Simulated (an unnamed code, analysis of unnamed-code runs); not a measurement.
# The vacancy V_S (site 2) in Li9S3N (Pm-3m) at charge 0, part 2 of 2

How does the lattice of Li9S3N (Pm-3m) respond to V_S (site 2) at charge 0, and which states lie at the filling edge? The model is a cell of 78 host atoms with 1 S taken out.

unnamed code; plane-wave PAW DFT, LDA; relaxation and single points of a defect supercell.

So far: Set-up; Relaxation, LDA.

**3. Single point**

Level of this step: plane-wave PAW DFT, LDA; single point of a neutral defect supercell on the structure relaxed with LDA (unnamed code).

The relaxed structure is kept and the sampling changed to a 2×2×2 shifted mesh. This run also reports how far each state near the gap is spread.

The sampling is now a 2×2×2 shifted mesh.

The input, q0.point/input.yaml:

```yaml
crystal:
  checkpoint: "../q0.relax_smeared.run"
  host: checkpoint
basis:
  ecutwfc: 420
  xc_grid: 2
hamiltonian:
  xc: lda
kpoints:
  mp_grid: { grid: [2, 2, 2], shift: [0.5, 0.5, 0.5] }
scf:
  occupations: { method: fermi_dirac, width: 0.01 }
  max_iter: 100
output:
  forces: true
  eigenvalues: true
  charged_corrections:
    epsilon: 4.54
    static_epsilon: 11.18
    defect_position: [0.666667, 0.833333, 0.5]
  eigenstates: { localisation: true }
  populations: true
  band_densities: [{ bands: [v1, v1] }, { bands: [c1, c1] }]
  write_density: true
  write_potential: true
  volumetric_format: npy
checkpoint:
  write: "../q0.point.run"
  compress: false
  write_wavefunctions: false
  write_every: 100000
```

Command:

```sh
> dft run input.yaml --threads 4 --pin off --max-ram 7536MiB --backend cpu --events-out ev --progress --plain --runs-dir out
```

Numbers of over 12 decimals in the logs are rounded to 6 here.

The program printed:

```text
[...]
crystal.checkpoint: the structure is that of <dir>, a `relax` run, at its step 6: its result, under lda at a charge of 0 e; 77 atoms read, 0 with a starting moment; no density is read with it (checkpoint.read); crystal.structure_sha256 for this input is
[...]
Crystal: 77 atoms, lattice volume = 927.642 Å³
Basis set: ecut = 420 eV, 18037 PW (Γ), exchange–correlation on 162×108×144 points (8 copies of the dense FFT grid, shifted against one another)
Bands: 224, of which v1, the nominal top of the filled ones, is band 147 counted from 1 (146 counted from 0)
Symmetry: 1 space group operations
[...]
k-points: 4 of 8 (time reversal used)
[...]
SCF iter   1: F=—  HF=-27998.221270 eV  |F-HF|=—  |Δ(HF+E_count)|=         —  Δρ=8.31e-3  dr2=6.80e-1  ethr=1.77e-3  ⟨swp⟩=7.0  Hψ=4262  notcnv=0  defer=182
[...]
SCF iter   7: F=-27997.787756 eV  HF=-27997.787756 eV  |F-HF|=3.29e-8  |Δ(HF+E_count)|=   6.97e-8  Δρ=1.84e-6  dr2=4.81e-8  ethr=3.40e-11  ⟨swp⟩=18.2  Hψ=7106  notcnv=0
SCF 1 converged in 7 iterations: F = -27997.787756 eV  dr2 = 4.81e-8
[...]
SCF converged after 7 iterations
Free energy (F): -27997.787756 eV
[...]
Internal energy: -27997.787756 eV  (E = F + TS)
E sigma→0 (E₀):  -27997.787756 eV
Fermi energy:    5.876937 eV
[...]
--- Forces (eV/Å), atoms counted from 1 ---
  atom   1  Li    -0.01124319    -0.00613338    -0.07300992
  atom   2  Li     0.00862971     0.00631403    -0.07175458
  atom   3  Li    -0.07787370     0.07715108     0.11310659
  [... 5 atoms left out ...]
  atom   9  Li    -0.07091250    -0.06742296     0.10066565
  [... 11 atoms left out ...]
  atom  21  Li     0.00227570     0.00059270     0.08527532
  [... 2 atoms left out ...]
  atom  24  Li     0.06608315    -0.07617405     0.11288803
  [... 1 atom left out ...]
  atom  26  Li     0.06879899     0.07450153     0.10182898
  [... 17 atoms left out ...]
  atom  44  Li     0.07097981     0.07133206    -0.10112044
  [... 6 atoms left out ...]
  atom  51  Li     0.07934354    -0.07766095    -0.11215990
  [... 2 atoms left out ...]
  atom  54  Li    -0.06498219     0.07613321    -0.11301392
  [... 2 atoms left out ...]
  atom  57  Li    -0.07432999    -0.07070345    -0.10378205
  [... 2 atoms left out ...]
  atom  60  Li    -0.00128104     0.00163089    -0.08160943
  [... 17 atoms left out ...]
  max |Σ_I F_I| component: 8.83e-7 eV/Å
--- Band table (eV) ---
[...]
[... further k-points left out ...]
--- Löwdin populations: 77 sites ---
  site symbol       q [e]
     0     Li      2.3609
     1     Li      2.3609
     2     Li      2.4230
  [... 5 atoms left out ...]
     8     Li      2.4268
  [... 11 atoms left out ...]
    20     Li      2.4106
  [... 2 atoms left out ...]
    23     Li      2.4236
  [... 1 atom left out ...]
    25     Li      2.4264
  [... 17 atoms left out ...]
    43     Li      2.4262
  [... 6 atoms left out ...]
    50     Li      2.4229
  [... 2 atoms left out ...]
    53     Li      2.4237
  [... 2 atoms left out ...]
    56     Li      2.4259
  [... 2 atoms left out ...]
    59     Li      2.4106
  [... 17 atoms left out ...]
  spilling = 0.017675 (of n_electrons = 294.000000)
--- Band densities, each state counted as filled ---
  window                                       electrons  max residual (eV)  cut levels
  bands: [v1, v1]                               2.000000             3.3e-9           0
  bands: [c1, c1]                               2.000000             2.2e-4           0
```

Wall time 43 s (4 threads of Intel Xeon 6975P-C (Granite Rapids), shared host); peak memory 3.7 GiB.

Reading the cycles: dr2 is the Hartree energy of the density residual (eV), the measure of convergence; HF is the Harris–Foulkes estimate of the energy, which meets the free energy F at convergence.

Under LDA at a 2×2×2 shifted mesh the largest force component on this structure is 0.11 eV/Å, so it isn't at rest in these settings.

From eigenstates.tsv, first k-point; energies on the run's zero. The participation number counts the atoms that a state is spread over, of 77; bands count from 0.

```csv
spin,band,energy (eV),occupation,participation,largest share on,share
both,141,3.368,2.00,16.1,N39,0.13
both,142,3.389,2.00,10.8,N38,0.20
both,143,3.390,2.00,15.8,N39,0.14
both,144,3.413,2.00,16.4,N77,0.16
both,145,3.459,2.00,20.9,N76,0.09
both,146,5.095,2.00,16.9,Li54,0.08
both,147,6.841,0.00,68.8,Li54,0.02
both,148,6.966,0.00,65.9,Li26,0.03
both,149,7.207,0.00,53.2,Li24,0.04
both,150,7.259,0.00,32.2,Li21,0.07
both,151,7.421,0.00,59.9,Li20,0.04
```

Under LDA at the first k-point of a 2×2×2 shifted mesh, the highest filled state is spread over 17 of 77 atoms, and the lowest empty one, 1.75 eV above it, is spread over 69 of 77 atoms.

Valence electrons by atom (Löwdin), nearest atoms first, with the excess over far atoms of the same element, which can also hold differences between inequivalent host sites (the log counts sites from 0):

```csv
atom,distance from the centre (Å),electrons,excess
Li9,2.45,2.427,0.066
Li57,2.46,2.426,0.065
Li26,2.46,2.426,0.066
Li44,2.46,2.426,0.066
Li54,2.47,2.424,0.063
Li3,2.48,2.423,0.062
Li24,2.48,2.424,0.063
Li51,2.48,2.423,0.062
```

Smooth density of the highest filled band in the bc plane at fractional x = 0.667, through the centre, with atoms of Li and S and N within 0.45 Å of it.

Ten steps, logarithmic in the rise over the least value, from '_' (0.000 Å⁻³) to '@' (0.054 Å⁻³), each cell a mean:
```
________::--======--..________..........__
________............____________........__
__________________________________....____
________________________________........__
__........................______::++==..__
____..::::::::::::::::::..____..::++==....
::__..----------------::__..--++******++==
++::::======------====--..==**##%%%%%%####
##++++**++==------==****==**%%%%@@@@@@@@%%
%%##++++====--::--==++++**%%@@@@@@@@@@@@@@
@@%%**====++++==**++--==##%%@@@@@@@@@@@@@@
@@%%##++++%%@@%%@@**==**##%%@@@@@@@@@@@@@@
@@%%**==++##%%**%%**==++##%%@@@@@@@@@@@@@@
@@%%++--======--====--==##%%@@@@@@@@@@@@@@
%%**++**++==------==****++##%%@@@@@@@@@@@@
**==--++++==------==++++::++##%%%%@@@@%%%%
==....--==----------==--__--++**########**
..__..------::::::----::..__::--==++====--
____..::::::....::::::::..______::++==..__
____......................______::----..__
__________________________________....____
__________________________________....____
________..::--::--::..__________........__
________::==++++++--..________....__....__
```
Columns run along b (7.6 Å), rows up along c (10.7 Å). Atoms in or near the plane, at fractional coordinates: Li at (0.55, 0.39), Li at (0.12, 0.11), Li at (0.55, 0.11), Li at (0.83, 0.24), Li at (0.12, 0.39), S at (0.83, 0.00), N at (0.33, 0.00), Li at (0.55, 0.89), Li at (0.12, 0.61), Li at (0.55, 0.61), Li at (0.83, 0.76), Li at (0.12, 0.89), N at (0.33, 0.50).

Smooth density of the lowest empty band in the bc plane at fractional x = 0.667, through the centre, with atoms of Li and S and N within 0.45 Å of it.

Ten steps, logarithmic in the rise over the least value, from '_' (0.00 × 1e-2 Å⁻³) to '@' (1.44 × 1e-2 Å⁻³), each cell a mean:
```
::....::==**##**##++--......--==++--==++--
::..::..::--::::----::..::::::::--::::--::
....::::::::::::::::::::::........____....
..____..::----------::..__........____....
..____..::----------::..____......::......
..____..::--------::::______......----....
..____..::::::::::::..____..::--::::::--::
--..__................____::--==========--
==::====::..______..::==----==============
++====--::--::::------==--==++====----====
++++==--==********++----==++++==--::::==++
++++++==++%%@@@@@@##====++++++==--..::--++
++++====++##%%%%%%**====++++++==--..::==++
++==------==++==++==----==++++==------==++
==--====::::......::--++--========--======
--::::::....____....::--::::==============
::..__....::::::::::..____..::------------
..____..::::----::::..______::::::--::::::
..____..::----------::..____......----....
..____..::----------::..____......____....
........::--::::::::::..__........____....
::::--::::::....::::..::::..::::......::::
::......--====--++==::......::--==----==--
::....::==##%%%%%%**--....::--++++--==++==
```
Columns run along b (7.6 Å), rows up along c (10.7 Å). Atoms in or near the plane, at fractional coordinates: Li at (0.55, 0.39), Li at (0.12, 0.11), Li at (0.55, 0.11), Li at (0.83, 0.24), Li at (0.12, 0.39), S at (0.83, 0.00), N at (0.33, 0.00), Li at (0.55, 0.89), Li at (0.12, 0.61), Li at (0.55, 0.61), Li at (0.83, 0.76), Li at (0.12, 0.89), N at (0.33, 0.50).

Valence density in the bc plane at fractional x = 0.667, through the centre, with atoms of Li and S and N within 0.45 Å of it. It is the smooth field of the valence electrons, not physical close to the nuclei.

Ten steps, logarithmic in the rise over the least value, from '0' (0.0 e/Å³) to '9' (6.4 e/Å³), each cell a mean:
```
212236787532123565564
258734555358732455543
179942232269941233322
136511111136521112111
111100000001111147620
111100000001111169941
111100000001111147621
112200000012210001100
169831111159830000000
169843443369840000000
024435676434310000000
001246887531100000000
011236787532100000000
147634555347620000000
179942232269940000000
147621111137620000000
111100000001111013210
111100000001111169831
111100000001111169841
112100000011110124310
158731111158731122221
279843443369942344432
235435676435423456654
211246887531123564564
```
Columns run along b (7.6 Å), rows up along c (10.7 Å). Atoms in or near the plane, at fractional coordinates: Li at (0.55, 0.39), Li at (0.12, 0.11), Li at (0.55, 0.11), Li at (0.83, 0.24), Li at (0.12, 0.39), S at (0.83, 0.00), N at (0.33, 0.00), Li at (0.55, 0.89), Li at (0.12, 0.61), Li at (0.55, 0.61), Li at (0.83, 0.76), Li at (0.12, 0.89), N at (0.33, 0.50).

**4. Outcome**

* charge: 0
* total moment: none, the run has no spin polarisation
* energy gained in the first finished relaxation of this state as set up: 0.25 eV, from the randomly displaced start
* largest displacement from the ideal sites: 0.13 Å
* atoms nearest to the centre: Li 2.45, Li 2.46, Li 2.46, Li 2.46, Li 2.47, Li 2.48, Li 2.48, Li 2.48 Å
* highest filled state at the first k-point: spread over 17 of 77 atoms
* lowest empty state at the first k-point: 1.75 eV above it, spread over 69 of 77 atoms

What this shows: At charge 0 the cell relaxes by 0.25 eV from its start (a figure that depends in part on that start) in its first finished relaxation; after the last one (LDA) atoms stand up to 0.13 Å from the ideal sites; at the first k-point the highest filled state is spread over 17 of 77 atoms and the lowest empty one lies 1.75 eV above it. place-levels (LDA) holds charge 0 at 0 μB, and puts (+1/0) at 1.25 eV above the valence top, with a gap of 2.35 eV. The energy fell by 0.248 eV from the randomly displaced start; against the sites as typed, Li21 ends farthest off, by 0.13 Å, once the mean shift is taken out. Keep in mind: the images are only 7.6 Å apart; LDA makes the gap too small and tends to spread out bound carriers; force components of up to 0.11 eV/Å remain in a run at the final settings.

[Logs are printed without paths, hosts, clocks, repeated set-up lines and the standing remarks that a program may print on its own settings, such as how far it seeks lower states.]

[Hosts, paths, dates, database ids (printed as entryN), source tags and the programs' standing remarks are cut or masked in the printed files.]

[A defect's name tells the site on which it was built; relaxed atoms can leave that site.]

[For some hosts the program warned that the k-mesh of the response run may be too coarse for force constants and the static dielectric constant; such warnings are not shown here.]
